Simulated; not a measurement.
# Sensitivity of the G0W0 gap of PbI2 (P6_3mc)

Aim: change settings of a G0W0 run on PbI2 (P6_3mc) and see what moves.

Method: G0W0 on LDA, plane waves, PAW.

### Step 1. Starting point

It takes space group P6_3mc (No. 186, hexagonal). Conventional cell: a = 4.557 Å, b = 4.557 Å, c = 13.958 Å, α = 90.00°, β = 90.00°, γ = 120.00°. Nearest to Pb lie 6 I at 3.22 Å. Nearest to I lie 3 Pb at 3.22 Å. Nearest to I lie 3 Pb at 3.22 Å. Farther neighbours and most contacts between anions are not listed.

The cell and positions come from the Crystallography Open Database and are kept as given unless a step says otherwise. This is not the form that PbI2 usually takes at ambient conditions. Spin-orbit coupling is left out unless a step names it. The default PAW set here is soft_2. Its files were made with PBE.

### Step 2. The base run: 6×6×2 mesh, 207 empty bands, screening to 51 eV

G0W0 replaces the xc potential by the self-energy, built once from these orbitals. Only a window of levels is corrected, while the sums run over the empty bands that the input names.

Contents of input.yaml:

```yaml
crystal:
  lattice:
    - [4.557, 0.0, 0.0]
    - [-2.2785, 3.946477765, 0.0]
    - [0.0, 0.0, 13.958]
  atoms:
    - { symbol: Pb, position: [0.3333333333, 0.6666666667, 0.0] }
    - { symbol: Pb, position: [0.6666666667, 0.3333333333, 0.5] }
    - { symbol: I, position: [0.3333333333, 0.6666666667, 0.367] }
    - { symbol: I, position: [0.6666666667, 0.3333333333, 0.867] }
    - { symbol: I, position: [0.0, 0.0, 0.633] }
    - { symbol: I, position: [0.0, 0.0, 0.133] }
kpoints:
  mp_grid: { grid: [6, 6, 2] }
hamiltonian:
  xc: lda
scf:
  occupations: { method: fixed }
gw:
  n_empty_bands: 207
  ecut_chi: 51
  qp_bands: [v2, c2]
  qp_kpoints: band_edges
  screening: { model: contour_deformation }
```

The run is started by

```sh
$ dft run input.yaml --threads 3 --pin off --max-ram 64512MiB --backend cuda --events-out ev --progress --plain --runs-dir out --devices 1 --max-vram 24GiB  # rebuilt from the run's record
```

Numbers of over 12 decimals in the logs are rounded to 6 here.

Log:

```text
GPUs: using 1 of 1 available (devices: 1).
Engine: dft, x86_64-unknown-linux-gnu
Pseudopotentials: kind: paw
Pseudopotential: Pb, paw, valence charge 14, recommended cutoff 420 eV (normal), Pb.paw
Pseudopotential: I, paw, valence charge 17, recommended cutoff 420 eV (normal), I.paw
Functional definition: SPW92
  exchange = slater_x
  correlation = pw_c
device memory: the entry about to start is reckoned to put 4.1 GiB on a device that reports 53.6 GiB free (of which the cap on the GPU budget leaves the run 24.0 GiB)
GPU FFT provider: cuFFT
GPU libraries: cuBLAS 13.8.2, cuFFT 12.4.0, cuSOLVER 12.3.4
Crystal: 6 atoms, lattice volume = 251.022 Å³
Basis set: ecut = 420 eV, 4937 PW (Γ)
Bands: 58, of which v1, the nominal top of the filled ones, is band 48 counted from 1 (47 counted from 0)
Symmetry: 12 space group operations
Space group: P63mc (ITA 186), of the structure as read, at distance tolerance 6.3e-5 Å
k-points: 14 of 72
Non-local potential: Pb, projectors of the file, l = 0: 2, l = 1: 2, l = 2: 2, l = 3: 2
Non-local potential: I, projectors of the file, l = 0: 2, l = 1: 2, l = 2: 2, l = 3: 2
PAW form: soft (Blöchl's): semilocal exchange-correlation on the pseudo side does not see the compensation charge
PAW frozen core: Pb, regenerated for the run's functional, and the local potential with it (the file was generated under x = pbe(κ = 0.804, μ = 0.219515), c = pbe(β = 0.066725))
PAW frozen core: I, regenerated for the run's functional, and the local potential with it (the file was generated under x = pbe(κ = 0.804, μ = 0.219515), c = pbe(β = 0.066725))
PAW one-centre angular grid: Pb, 590 points (default); XC on 64 Gauss nodes
PAW one-centre angular grid: I, 590 points (default); XC on 64 Gauss nodes
Initial density: superposition of atomic densities (neutral atoms: chi_scale 0, normalization atom), corrected by the library's trained network
Initial wavefunctions: pseudopotential atomic-orbital guess
GPU buffer pool allocated for 98304 grid points (all kernels)
GPU transforms: local potential and band sums: pruned to the plane-wave sphere, on 30×32×96
Functional: x = slater, c = lda
SCF iter   1: F=—  HF=-52631.618326 eV  |F-HF|=—  |Δ(HF+E_count)|=         —  Δρ=4.04e-3  dr2=3.33e-2  ethr=1.77e-3  ⟨swp⟩=5.0  Hψ=2776  notcnv=0  defer=106
preconditioner: auto → Resta (q_TF=auto, 2.324 Å⁻¹)  ε∞=2.7  [insulator: Δε(μ)=1.998 eV  Ē_g=13.300 eV  n_scr=52 (ndim 8)  ℏωp=17.5 eV  f_vac=0.120  ε∞_Penn≈2.7]
SCF iter   2: F=—  HF=-52631.607840 eV  |F-HF|=—  |Δ(HF+E_count)|=   1.05e-2  Δρ=2.17e-3  dr2=6.17e-3  ethr=3.47e-5  ⟨swp⟩=3.1  Hψ=1285  notcnv=0  defer=111
SCF iter   3: F=—  HF=-52631.606995 eV  |F-HF|=—  |Δ(HF+E_count)|=   8.45e-4  Δρ=3.63e-4  dr2=3.14e-4  ethr=6.43e-6  ⟨swp⟩=2.0  Hψ=1183  notcnv=0  defer=111
[...]
NSCF: frozen V_eff on 14 k-points
G₀W₀ screening: q 1/14
[... further progress lines ...]
SCF converged after 7 iterations
Free energy (F): -52631.606971 eV
Harris-Foulkes:  -52631.606971 eV  (|F-HF|=1.08e-8)
Internal energy: -52631.606971 eV  (E = F + TS)
E sigma→0 (E₀):  -52631.606971 eV
Fermi energy:    4.856360 eV
--- Per-component energies (eV) ---
  E_band       = -1769.562935
  E_kinetic    = 1332.462810
  E_local      = -11014.980916  (includes V_loc(G=0)·N_el)
  E_nonlocal   = 363.953877
  E_hartree    = 5335.234576
  E_xc         = -947.654491
  E_vxc        = -781.472554  (∫ρ·V_xc dr)
  E_paw        = -38837.951333  (= ΣΔE_a)
  E_vpaw       = -2340.004232  (= ΣTr[D̂ρ^β])
  E_aug_tail   = 0.000309  (compensation charges beyond the density's cutoff)
  E_ewald      = -8865.641237
  E_core_change = 2.969433  (= ΣΔE_core)
  E_smearing   = -0.000000  (= −TS)
  E_closure    = -0.000000  (closes the sum)
  Σ components = -52631.606971   (vs F -52631.606971, Δ=0.00e0)
--- Band table (eV; the first three rows and the last of 14) ---
  k-point 0: bands = [... 44 lower, 4.1120, 4.1157, 4.1157, 4.8564, 6.8877, 7.1381, 7.9427, 7.9427, ... 6 higher]
  k-point 1: bands = [... 44 lower, 4.0476, 4.0476, 4.5634, 4.5634, 7.0138, 7.0138, 7.9916, 7.9916, ... 6 higher]
  k-point 2: bands = [... 44 lower, 4.1730, 4.2325, 4.5185, 4.6826, 7.3646, 7.6644, 8.0634, 8.1708, ... 6 higher]
  k-point 13: bands = [... 44 lower, 3.6816, 3.6816, 4.4486, 4.4486, 8.4663, 8.4663, 8.5255, 8.5255, ... 6 higher]
--- G₀W₀: contour deformation, 6 samples at zero and on the imaginary axis and 2 off it, 72 q-points, 207 empty bands' worth ---
  eigenvalues of the whole cell's RPA ε∞ on this k-mesh (on a slab, of 1 + 4πα/V) = 4.9149, 6.6391, 6.6391; static W/v taken at q = 0 is 0.163561
  bands read: the sum over 255 bands ends inside a degenerate multiplet in 8 slots, whose members it reads at an even weight; the widest, k=1: bands 253 to 256 (counted from 1) at 3/4 each
  gw.qp_kpoints: band_edges: 14 of 14 stored k-points solved, in 1 pass; an edge of the gap read off the rows below is read off those points alone
    ik  band        ε_KS         Σx   Σc(E_QP)       V_xc       Z   E_QP_lin       E_QP  E_QP is
     0    47      4.1157   -17.4613     2.2377   -15.0299  0.7525     3.9213     3.9220  root
     0    48      4.8564   -17.2910     1.5767   -15.7101  0.7692     4.8522     4.8522  root
     0    49      6.8877    -7.5313    -3.1758   -11.5434  0.7971     7.7341     7.7240  root
     0    50      7.1381    -7.6717    -3.1400   -11.6171  0.7928     7.9531     7.9435  root
     1    47      4.5634   -17.1061     1.7215   -15.3452  0.7639     4.5241     4.5241  root
     1    48      4.5634   -17.1061     1.7215   -15.3452  0.7639     4.5241     4.5241  root
     1    49      7.0138    -7.6404    -3.1428   -11.6002  0.7950     7.8402     7.8306  root
     1    50      7.0138    -7.6404    -3.1428   -11.6002  0.7950     7.8402     7.8306  root
[...]
13    47      4.4486   -16.8651     1.7846   -14.9900  0.7621     4.3579     4.3581  root
    13    48      4.4486   -16.8651     1.7846   -14.9900  0.7621     4.3579     4.3581  root
    13    49      8.4663    -8.7450    -3.2917   -12.9686  0.7786     9.4148     9.3981  root
    13    50      8.4663    -8.7450    -3.2917   -12.9686  0.7786     9.4148     9.3981  root
```

Run time: 30 s. Hardware: 1 × NVIDIA H100 80GB HBM3 (shared by 3 runs) with 3 threads of AMD EPYC 7R13 (Zen 3), shared host; peak memory 1.6 GiB.

Numbers from this step:

```
bands summed                                 : 255
RPA ε∞ on this mesh (eigenvalues)            : 4.915, 6.639, 6.639
plane waves in the screening matrix          : 227
q-points in the mesh                         : 72
G0W0 gap on the mesh                         : 2.872 eV
k of the valence top                         : 0, 0, 0
k of the conduction bottom                   : 0, 0, 0
starting gap on the mesh                     : 2.031 eV
Z at the valence top                         : 0.7692
Z at the conduction bottom                   : 0.7971
least direct G0W0 gap on the computed points : 2.872 eV
```

The gap on the mesh goes from 2.03 eV to 2.87 eV, a correction of +0.84 eV. Between the two edge states, bare exchange in place of the xc potential would open the gap by 5.59 eV, and correlation takes back 4.75 eV.

### Step 3. Variant: no symmetry

input.yaml: that of step 2 with these lines changed.

```diff
@@ -12,2 +12,3 @@
     - { symbol: I, position: [0.0, 0.0, 0.133] }
+  symmetry: { detect: false }
 kpoints:
@@ -19,4 +20,4 @@
 gw:
-  n_empty_bands: 207
-  ecut_chi: 51
+  n_empty_bands: 264
+  ecut_chi: 60
   qp_bands: [v2, c2]
```

Log:

```text
GPUs: using 1 of 1 available (devices: 1).
[...]
GPU FFT provider: cuFFT
GPU libraries: cuBLAS 13.8.2, cuFFT 12.4.0, cuSOLVER 12.3.4
Crystal: 6 atoms, lattice volume = 251.022 Å³
Basis set: ecut = 420 eV, 4937 PW (Γ)
Bands: 58, of which v1, the nominal top of the filled ones, is band 48 counted from 1 (47 counted from 0)
Symmetry: 1 space group operations
k-points: 40 of 72 (time reversal used)
[...]
GPU buffer pool allocated for 98304 grid points (all kernels)
[...]
SCF iter   1: F=—  HF=-52631.616221 eV  |F-HF|=—  |Δ(HF+E_count)|=         —  Δρ=4.15e-3  dr2=3.41e-2  ethr=1.77e-3  ⟨swp⟩=5.0  Hψ=8421  notcnv=0  defer=302
[...]
SCF iter   8: F=-52631.606971 eV  HF=-52631.606971 eV  |F-HF|=9.08e-9  |Δ(HF+E_count)|=   4.24e-8  Δρ=1.77e-6  dr2=1.58e-8  ethr=1.04e-10  ⟨swp⟩=15.2  Hψ=11081  notcnv=0
SCF 1 converged in 8 iterations: F = -52631.606971 eV  dr2 = 1.58e-8
[...]
NSCF: frozen V_eff on 40 k-points, pencils in batches of 32, up to order 232
[...]
NSCF: frozen V_eff on 40 k-points
G₀W₀ screening: q 1/40
[... further progress lines ...]
SCF converged after 8 iterations
Free energy (F): -52631.606971 eV
[...]
Internal energy: -52631.606971 eV  (E = F + TS)
E sigma→0 (E₀):  -52631.606971 eV
Fermi energy:    4.856370 eV
[...]
--- Band table (eV; the first three rows and the last of 40) ---
  k-point 0: bands = [... 44 lower, 4.1120, 4.1157, 4.1157, 4.8564, 6.8877, 7.1381, 7.9427, 7.9427, ... 6 higher]
  k-point 1: bands = [... 44 lower, 4.0476, 4.0476, 4.5634, 4.5634, 7.0138, 7.0138, 7.9916, 7.9916, ... 6 higher]
  k-point 2: bands = [... 44 lower, 4.1730, 4.2325, 4.5185, 4.6826, 7.3646, 7.6644, 8.0634, 8.1708, ... 6 higher]
  k-point 39: bands = [... 44 lower, 3.9099, 3.9099, 4.2756, 4.2756, 7.7085, 7.7085, 8.6493, 8.6493, ... 6 higher]
[...]
valence top: of the k-points left out ik 21 came nearest to being solved in a further pass, in band 48 (counted from 1, as in the quasiparticle table): it holds the edge there only if its correction is more favourable than any solved in that band by at least 0.544 eV; those differ by 0.124 eV
    conduction bottom: of the k-points left out ik 6 came nearest to being solved in a further pass, in band 49 (counted from 1, as in the quasiparticle table): it holds the edge there only if its correction is more favourable than any solved in that band by at least 0.652 eV; those differ by 0.100 eV
[...]
0    47      4.1157   -17.4613     2.1475   -15.0299  0.7508     3.8302     3.8318  root
     0    48      4.8564   -17.2910     1.4704   -15.7101  0.7676     4.7458     4.7460  root
     0    49      6.8877    -7.5313    -3.2396   -11.5434  0.7968     7.6686     7.6602  root
     0    50      7.1381    -7.6717    -3.2068   -11.6171  0.7924     7.8846     7.8766  root
     1    47      4.5634   -17.1061     1.6211   -15.3452  0.7624     4.4234     4.4237  root
     1    48      4.5634   -17.1061     1.6211   -15.3452  0.7624     4.4234     4.4237  root
     1    49      7.0138    -7.6405    -3.2085   -11.6002  0.7947     7.7729     7.7649  root
     1    50      7.0138    -7.6405    -3.2085   -11.6002  0.7947     7.7729     7.7649  root
[...]
39    47      4.2756   -16.9647     1.8497   -14.8806  0.7567     4.0400     4.0411  root
    39    48      4.2756   -16.9647     1.8497   -14.8806  0.7567     4.0400     4.0411  root
    39    49      7.7085    -7.9219    -3.2540   -11.9524  0.7886     8.4945     8.4850  root
    39    50      7.7085    -7.9219    -3.2540   -11.9524  0.7886     8.4945     8.4850  root
```

Run time: 61 s. Hardware: 1 × NVIDIA H100 80GB HBM3 (shared by 3 runs) with 3 threads; peak memory 2.7 GiB; 1.7 min of CPU time.

The G0W0 gap on the mesh is 2.914 eV.

Against the base:

```
              setting  base  variant
          empty bands   207      264
screening cutoff (eV)    51       60
   symmetry detection     -    false
```

```
                                    quantity  variant   base
                    starting gap on the mesh    2.031  2.031
                        G0W0 gap on the mesh    2.914  2.872
least direct G0W0 gap on the computed points    2.914  2.872
                        Z at the valence top    0.768  0.769
                  Z at the conduction bottom    0.797  0.797
```

### Step 4. Results

```yaml
base: 2.87 eV, 30 s
no_symmetry: 2.91 eV, 61 s
```

**Reading.** No symmetry: the gap moves by +0.04 eV and the time by a factor of 2.1. The variant differs from the base in empty bands, screening cutoff and symmetry detection together, so the change can't be laid to one of them. Symmetry itself changes the cost, not the physics. All runs here use a coarse mesh and modest cutoffs; they test settings and are not final values. Where an edge is built on 6p states of lead, bismuth or thallium, scalar-relativistic gaps usually stand too wide, by a few tenths to over one eV. The many-body steps are scalar-relativistic: spin-orbit coupling is not in them.

[Paths, hosts, dates, memory and timing lines, banners, echoed tables and standing remarks are left out of the program output.]

[Logs are printed without paths, hosts, clocks, repeated set-up lines and the standing remarks that a program may print on its own settings, such as how far it seeks lower states.]

[Runs of the session that timed out or met a known fault of the program may be left out.]

[Cells called generated may have been cut or substituted from an entry of the Crystallography Open Database or the Materials Project.]

[Hosts, paths, dates, database ids (printed as entryN), source tags and the programs' standing remarks are cut or masked in the printed files.]
